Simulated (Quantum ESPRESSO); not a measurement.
## BAs under uniaxial strain along [110]

How do the gap, the valleys and the masses of BAs change under stress along [110]? The cell was relaxed beforehand at this level; its volume lies 2.0 % over that of the starting entry.

Main program and level: Quantum ESPRESSO 7.5; DFT PBE, scalar-relativistic, plane waves, PseudoDojo norm-conserving pseudopotentials, table sr-pbe-0.4.1-standard.

## 1. Starting point

The structure is cubic, space group F-43m (No. 216). Conventional cell: a = 4.809 Å, b = 4.809 Å, c = 4.809 Å, α = 90.00°, β = 90.00°, γ = 90.00°. Nearest to B lie 4 As at 2.08 Å. Nearest to As lie 4 B at 2.08 Å. Farther neighbours are not listed.

Structure file:

```cif
data_structure
_symmetry_space_group_name_H-M 'P 1'
_symmetry_Int_Tables_number 1
_cell_length_a 3.4003
_cell_length_b 3.4003
_cell_length_c 3.4003
_cell_angle_alpha 60.000
_cell_angle_beta 60.000
_cell_angle_gamma 60.000
_cell_volume 27.80
loop_
_atom_site_label
_atom_site_type_symbol
_atom_site_fract_x
_atom_site_fract_y
_atom_site_fract_z
_atom_site_occupancy
B1 B 0.00000 0.00000 0.00000 1
As2 As 0.75000 0.75000 0.75000 1
```

## 2. Ground state

The ground state of the cell from which the strained cells are made.

The input, scf.in:

```
&control
   calculation = 'scf'
   prefix = 'x'
   outdir = './tmp'
   pseudo_dir = './pseudo'
   tprnfor = .true.
   tstress = .true.
/
&system
   ibrav = 0
   nat = 2
   ntyp = 2
   ecutwfc = 84.0
   occupations = 'fixed'
   nbnd = 11
/
&electrons
   conv_thr = 1.0d-12
   mixing_beta = 0.7
   electron_maxstep = 100
/
ATOMIC_SPECIES
 B      10.8100  B.upf
 As     74.9216  As.upf
CELL_PARAMETERS angstrom
     0.000000000    2.404386761    2.404386761
     2.404386761    0.000000000    2.404386761
     2.404386761    2.404386761    0.000000000
ATOMIC_POSITIONS crystal
 B      0.000000000   0.000000000   0.000000000
 As     0.750000000   0.750000000   0.750000000
K_POINTS automatic
 8 8 8 0 0 0
```

The run is started by

```console
OMP_NUM_THREADS=1 mpirun -n 4 pw.x -nk 4 -in scf.in > scf.out
```

What it wrote:

```text
Program PWSCF v.7.5

     This program is part of the open-source Quantum ESPRESSO suite
     for quantum simulation of materials; please cite
         "P. Giannozzi et al., J. Phys.:Condens. Matter 21 395502 (2009);
         "P. Giannozzi et al., J. Phys.:Condens. Matter 29 465901 (2017);
         "P. Giannozzi et al., J. Chem. Phys. 152 154105 (2020);
     in publications or presentations arising from this work. More details at

     Message from routine setup:
[...]
Total force =     0.000000     Total SCF correction =     0.000000

     Computing stress (Cartesian axis) and pressure

          total   stress  (Ry/bohr**3)                   (kbar)     P=        0.20
   0.00000134  -0.00000000  -0.00000000            0.20       -0.00       -0.00
  -0.00000000   0.00000134   0.00000000           -0.00        0.20        0.00
  -0.00000000  -0.00000000   0.00000134           -0.00       -0.00        0.20

     Writing all to output data dir ./tmp/x.save/ :
     XML data file, charge density, pseudopotentials, collected wavefunctions

   JOB DONE.
[key lines of the parts left out:]
!    total energy              =    -218.01914721 Ry
convergence has been achieved in  11 iterations
```

Run time: 5.7 s. Hardware: 4 MPI ranks of Arm Neoverse V1, shared host; peak memory 0.08 GiB; 22 s of CPU time.

Numbers from this step:

| Item | Value |
| --- | --- |
| free energy | -2966.3016 eV |
| energy per atom | -1483.1508 eV |
| volume per atom | 13.90 Å³ |
| pressure | 0.02 GPa |
| gap on the ground-state mesh | 1.227 eV |

At this level the gap is 1.23 eV on the k-mesh of the self-consistent run, which can miss the band edges.

## 3. Cell, strain +0 %

The unstrained member of the series.

The input, relax.in:

```
&control
   calculation = 'relax'
   prefix = 'x'
   outdir = './tmp'
   pseudo_dir = './pseudo'
   tprnfor = .true.
   tstress = .true.
   forc_conv_thr = 1.5d-04
   etot_conv_thr = 1.0d-06
   nstep = 40
/
&system
   ibrav = 0
   nat = 2
   ntyp = 2
   ecutwfc = 84.0
   occupations = 'smearing'
   smearing = 'gaussian'
   degauss = 0.001
/
&electrons
   conv_thr = 1.0d-10
   mixing_beta = 0.7
   electron_maxstep = 100
/
&ions
/
ATOMIC_SPECIES
 B      10.8100  B.upf
 As     74.9216  As.upf
CELL_PARAMETERS angstrom
    -0.000092476    2.404479237    2.404633365
     2.404479237   -0.000092476    2.404633365
     2.404386761    2.404386761    0.000000000
ATOMIC_POSITIONS crystal
 B      0.000000000   0.000000000   0.000000000
 As     0.750000000   0.750000000   0.750000000
K_POINTS automatic
 8 8 8 0 0 0
```

The run is started by

```console
OMP_NUM_THREADS=1 mpirun -n 4 pw.x -nk 4 -in relax.in > relax.out
```

What it wrote:

```text
[banner, memory and clock lines left out]
Program PWSCF v.7.5

     Message from routine setup:
     using ibrav=0 with symmetry is DISCOURAGED, use correct ibrav instead

     G-vector sticks info

     bravais-lattice index     =            0
     lattice parameter (alat)  =       6.4261  a.u.
     unit-cell volume          =     187.6366 (a.u.)^3
     number of atoms/cell      =            2
     number of atomic types    =            2
[...]
Gradient error          =      2.0E-05 Ry/Bohr

     bfgs converged in   1 scf cycles and   0 bfgs steps
     (criteria: energy <  1.0E-06 Ry, force <  1.5E-04 Ry/Bohr)

     End of BFGS Geometry Optimization

     Final energy             =    -218.0191472146 Ry
Begin final coordinates

ATOMIC_POSITIONS (crystal)
B                0.0000000000        0.0000000000        0.0000000000
As               0.7500000000        0.7500000000        0.7500000000
End final coordinates

     XML data file, charge density, pseudopotentials, collected wavefunctions
[key lines of the parts left out:]
!    total energy              =    -218.01914721 Ry
the Fermi energy is    11.9966 ev
convergence has been achieved in   8 iterations
```

Wall time 13 s (4 MPI ranks); peak memory 0.08 GiB; 51 s of CPU time.

Hardly anything moved in the relaxation; the energy changed by under 0.2 meV an atom.

The pressure is 0.00 GPa.

## 4. Band edges, strain +0 %

The curvature is taken from levels at small steps around each extremum, in 13 directions and at two step lengths.

The input, bands.in:

```
&control
  verbosity = 'high'
   calculation = 'bands'
   prefix = 'x'
   outdir = './tmp'
   pseudo_dir = './pseudo'
/
&system
  nbnd = 17
   ibrav = 0
   nat = 2
   ntyp = 2
   ecutwfc = 84.0
   occupations = 'smearing'
   smearing = 'gaussian'
   degauss = 0.001
/
&electrons
  diago_full_acc = .true.
  diago_thr_init = 1.0d-9
   conv_thr = 1.0d-10
   mixing_beta = 0.7
   electron_maxstep = 100
/
ATOMIC_SPECIES
 B      10.8100  B.upf
 As     74.9216  As.upf
CELL_PARAMETERS angstrom
    -0.000092476    2.404479237    2.404633365
     2.404479237   -0.000092476    2.404633365
     2.404386761    2.404386761    0.000000000
ATOMIC_POSITIONS crystal
 B      0.000000000   0.000000000   0.000000000
 As     0.750000000   0.750000000   0.750000000
K_POINTS crystal
 159
   0.000005078  0.397820344  0.397825422 1
   0.000004489  0.413127734  0.413132224 1
   0.015312468  0.397819755  0.413132224 1
   0.015313450  0.413128715  0.397825422 1
   0.010828621  0.408643887  0.419472508 1
  -0.010819298  0.408644720  0.397825422 1
   0.010829315  0.419468957  0.408648965 1
  -0.010819991  0.397819650  0.408648965 1
      [... 151 more points cut here ...]
```

The run is started by

```console
OMP_NUM_THREADS=1 mpirun -n 4 pw.x -nk 4 -in bands.in > bands.out
```

What it wrote:

```text
[banner, memory and clock lines left out]
Program PWSCF v.7.5

     Atomic positions and unit cell read from directory:
     ./tmp/x.save/

     Message from routine setup:
     using ibrav=0 with symmetry is DISCOURAGED, use correct ibrav instead

     G-vector sticks info

     bravais-lattice index     =            0
     lattice parameter (alat)  =       6.4261  a.u.
     unit-cell volume          =     187.6366 (a.u.)^3
     number of atoms/cell      =            2
     number of atomic types    =            2
     number of electrons       =        18.00
[...]
k = 0.5843 0.0000-0.0000 (  2446 PWs)   bands (ev):

   -24.8630 -24.8460 -24.8451 -24.8451 -24.8360  -0.8463   3.5451   7.1989
[...]
29.7863

          k = 0.5626 0.0217-0.0000 (  2444 PWs)   bands (ev):

[...]
30.0385

          k = 0.5626 0.0000 0.0216 (  2444 PWs)   bands (ev):

[...]
30.0367

     [... levels at further points cut ...]
          k = 0.0094-0.0094-0.0094 (  2430 PWs)   bands (ev):

   -24.8586 -24.8586 -24.8586 -24.8411 -24.8411  -4.1918  10.9887  11.0151
    11.0156  14.2954  14.2964  14.2968  15.4720  20.5447  24.0544  24.0562
    25.4099

     XML data file, pseudopotentials, collected wavefunctions
```

Wall time 20 s (4 MPI ranks); peak memory 0.08 GiB.

Principal masses from central differences at 0.008 and 0.03 1/Å; none where several bands meet, where no mass tensor could be fitted or where the gap at the point is too small for a parabola; 0.04 and 0.08 1/Å away from Γ, extrapolated to zero step, since the plane-wave count jumps with k; further search points (duplicates, points on the flank of a listed extremum, points without a mass tensor) are left out. Band extrema:

```
      band        point  k1      k2      k3  valleys in the zone  degeneracy  E - E_VBM (eV)  direct gap there (eV)  m1 (m_e)  m2 (m_e)  m3 (m_e)  DOS mass of one valley (m_e)  conductivity mass (m_e)  non-parabolicity (1/eV)
conduction  (0,0.4,0.4)   0  0.3978  0.3978                    6           1           1.214                  4.973     0.216     0.216       1.1                         0.372                    0.295                        -
   valence            Γ   0       0       0                    1           3               0                  3.265         -         -         -                             -                        -                        -
```

The gap is 1.214 eV. Spin–orbit coupling, left out, would remix the top valence bands.

## 5. Cell, strain -0.5 %

The strain along the axis is imposed. The two axes across it are adjusted in a few runs until their stresses vanish, with the ions relaxed where symmetry leaves them free; the last run is shown.

The cell differs from the one that the last finished run ended in (c 3.400 → 3.383 Å; other edges change by under 0.2 %).

Edit relax.in of step 3 so:

```diff
@@ -31,5 +31,5 @@
 CELL_PARAMETERS angstrom
-    -0.000092476    2.404479237    2.404633365
-     2.404479237   -0.000092476    2.404633365
-     2.404386761    2.404386761    0.000000000
+    -0.006107017    2.398471844    2.407415284
+     2.398471844   -0.006107017    2.407415284
+     2.392364827    2.392364827    0.000000000
 ATOMIC_POSITIONS crystal
```

The run is started by

```console
OMP_NUM_THREADS=1 mpirun -n 4 pw.x -nk 4 -in relax.in > relax.out
```

What it wrote:

```text
[banner, memory and clock lines left out]
Program PWSCF v.7.5

     Message from routine setup:
     using ibrav=0 with symmetry is DISCOURAGED, use correct ibrav instead

     G-vector sticks info

     bravais-lattice index     =            0
     lattice parameter (alat)  =       6.4218  a.u.
     unit-cell volume          =     186.9150 (a.u.)^3
     number of atoms/cell      =            2
     number of atomic types    =            2
[...]
bfgs converged in   3 scf cycles and   2 bfgs steps
     (criteria: energy <  1.0E-06 Ry, force <  1.5E-04 Ry/Bohr)

     End of BFGS Geometry Optimization

     Final energy             =    -218.0190981866 Ry

     File ./tmp/x.bfgs deleted, as requested
Begin final coordinates

ATOMIC_POSITIONS (crystal)
B                0.0002182411        0.0002182411       -0.0002182411
As               0.7497817589        0.7497817589        0.7502182411
End final coordinates

     XML data file, charge density, pseudopotentials, collected wavefunctions
[key lines of the parts left out:]
!    total energy              =    -218.01909819 Ry
the Fermi energy is    12.1032 ev
convergence has been achieved in   5 iterations
```

Run time: 27 s. Hardware: 4 MPI ranks; peak memory 0.1 GiB.

No atom moved by 0.005 Å in the relaxation.

With a free strain of +0.01 % and +0.13 %, built into this cell, the stress on the free axes is gone.

## 6. Band edges, strain -0.5 %

The input, bands.in:

```
&control
  verbosity = 'high'
   calculation = 'bands'
   prefix = 'x'
   outdir = './tmp'
   pseudo_dir = './pseudo'
/
&system
  nbnd = 17
   ibrav = 0
   nat = 2
   ntyp = 2
   ecutwfc = 84.0
   occupations = 'smearing'
   smearing = 'gaussian'
   degauss = 0.001
/
&electrons
  diago_full_acc = .true.
  diago_thr_init = 1.0d-9
   conv_thr = 1.0d-10
   mixing_beta = 0.7
   electron_maxstep = 100
/
ATOMIC_SPECIES
 B      10.8100  B.upf
 As     74.9216  As.upf
CELL_PARAMETERS angstrom
    -0.006107017    2.398471844    2.407415284
     2.398471844   -0.006107017    2.407415284
     2.392364827    2.392364827    0.000000000
ATOMIC_POSITIONS crystal
 B      0.000218241   0.000218241  -0.000218241
 As     0.749781759   0.749781759   0.750218241
K_POINTS crystal
 159
  -0.000212031 -0.398559046 -0.398771077 1
  -0.000250910 -0.383289900 -0.383540809 1
   0.015057115 -0.398597924 -0.383540809 1
   0.015114051 -0.383232964 -0.398771077 1
   0.010557394 -0.387789620 -0.377232226 1
  -0.011036439 -0.387734638 -0.398771077 1
   0.010597654 -0.376924953 -0.388001651 1
  -0.011076699 -0.398599305 -0.388001651 1
      [... 151 more points cut here ...]
```

The run is started by

```console
OMP_NUM_THREADS=1 mpirun -n 4 pw.x -nk 4 -in bands.in > bands.out
```

What it wrote:

```text
[banner, memory and clock lines left out]
Program PWSCF v.7.5

     Atomic positions and unit cell read from directory:
     ./tmp/x.save/

     Message from routine setup:
     using ibrav=0 with symmetry is DISCOURAGED, use correct ibrav instead

     G-vector sticks info

     bravais-lattice index     =            0
     lattice parameter (alat)  =       6.4218  a.u.
     unit-cell volume          =     186.9150 (a.u.)^3
     number of atoms/cell      =            2
     number of atomic types    =            2
     number of electrons       =        18.00
[...]
k =-0.5431-0.0017-0.0000 (  2431 PWs)   bands (ev):

   -24.8072 -24.7904 -24.7902 -24.7898 -24.7803  -1.1969   4.1613   7.3651
[...]
30.4021

          k =-0.5647 0.0199-0.0000 (  2436 PWs)   bands (ev):

[...]
30.1367

          k =-0.5647-0.0017 0.0216 (  2437 PWs)   bands (ev):

[...]
30.0754

     [... levels at further points cut ...]
          k = 0.0094-0.0094-0.0094 (  2425 PWs)   bands (ev):

   -24.8033 -24.8031 -24.8027 -24.7852 -24.7852  -4.1650  11.0340  11.0607
    11.1082  14.3165  14.3765  14.3931  15.5840  20.6250  24.0806  24.1861
    25.4435

     XML data file, pseudopotentials, collected wavefunctions
```

Wall time 19 s (4 MPI ranks); peak memory 0.1 GiB.

Principal masses from central differences at 0.008 and 0.03 1/Å; none where several bands meet, where no mass tensor could be fitted or where the gap at the point is too small for a parabola; 0.04 and 0.08 1/Å away from Γ, extrapolated to zero step, since the plane-wave count jumps with k; none for the valence maximum, since another band lies close below it and the curvature changes within a few kT or between the two step lengths. Band extrema:

```
      band          point        k1       k2       k3  valleys in the zone  degeneracy  E - E_VBM (eV)  direct gap there (eV)  m1 (m_e)  m2 (m_e)  m3 (m_e)  DOS mass of one valley (m_e)  conductivity mass (m_e)  non-parabolicity (1/eV)
conduction  (0,-0.4,-0.4)  -2.00e-4  -0.3986  -0.3988                    4           1           1.164                  4.979     0.216     0.216      1.09                         0.371                    0.295                        -
conduction  (-0.4,-0.4,0)   -0.3992  -0.3992        0                    2           1            1.21                   4.96     0.203     0.231      1.11                         0.374                    0.295                        -
   valence              Γ         0        0        0                    1           1               0                  3.193         -         -         -                             -                        -                        -
```

The gap is 1.164 eV, -51 meV against the first member of the series.

## 7. Cell, strain +0.5 %

The cell differs from the one that the last finished run ended in (c 3.383 → 3.417 Å, α 60.1 → 59.9°, β 60.1 → 59.9°; other edges change by under 0.2 %).

Edit relax.in of step 5 so:

```diff
@@ -31,5 +31,5 @@
 CELL_PARAMETERS angstrom
-    -0.006107017    2.398471844    2.407415284
-     2.398471844   -0.006107017    2.407415284
-     2.392364827    2.392364827    0.000000000
+     0.006066258    2.410342437    2.401728225
+     2.410342437    0.006066258    2.401728225
+     2.416408695    2.416408695    0.000000000
 ATOMIC_POSITIONS crystal
```

The run is started by

```console
OMP_NUM_THREADS=1 mpirun -n 4 pw.x -nk 4 -in relax.in > relax.out
```

What it wrote:

```text
[banner, memory and clock lines left out]
Program PWSCF v.7.5

     Message from routine setup:
     using ibrav=0 with symmetry is DISCOURAGED, use correct ibrav instead

     G-vector sticks info

     bravais-lattice index     =            0
     lattice parameter (alat)  =       6.4301  a.u.
     unit-cell volume          =     188.3238 (a.u.)^3
     number of atoms/cell      =            2
     number of atomic types    =            2
[...]
bfgs converged in   3 scf cycles and   2 bfgs steps
     (criteria: energy <  1.0E-06 Ry, force <  1.5E-04 Ry/Bohr)

     End of BFGS Geometry Optimization

     Final energy             =    -218.0191021069 Ry

     File ./tmp/x.bfgs deleted, as requested
Begin final coordinates

ATOMIC_POSITIONS (crystal)
B               -0.0002117288       -0.0002117288        0.0002117288
As               0.7502117288        0.7502117288        0.7497882712
End final coordinates

     XML data file, charge density, pseudopotentials, collected wavefunctions
[key lines of the parts left out:]
!    total energy              =    -218.01910211 Ry
the Fermi energy is    11.9285 ev
convergence has been achieved in   5 iterations
```

It took 27 s on 4 MPI ranks; peak memory 0.1 GiB.

No atom moved by 0.005 Å in the relaxation.

With a free strain of -0.01 % and -0.11 %, built into this cell, the stress on the free axes is gone.

(Continued in part 2 of 4.)

[Launcher and loader lines and one remark on files are left out of these logs.]

[Logs are printed without paths, hosts, clocks, repeated set-up lines and the standing remarks that a program may print on its own settings, such as how far it seeks lower states.]

[Hosts, paths, dates, database ids (printed as entryN), source tags and the programs' standing remarks are cut or masked in the printed files.]
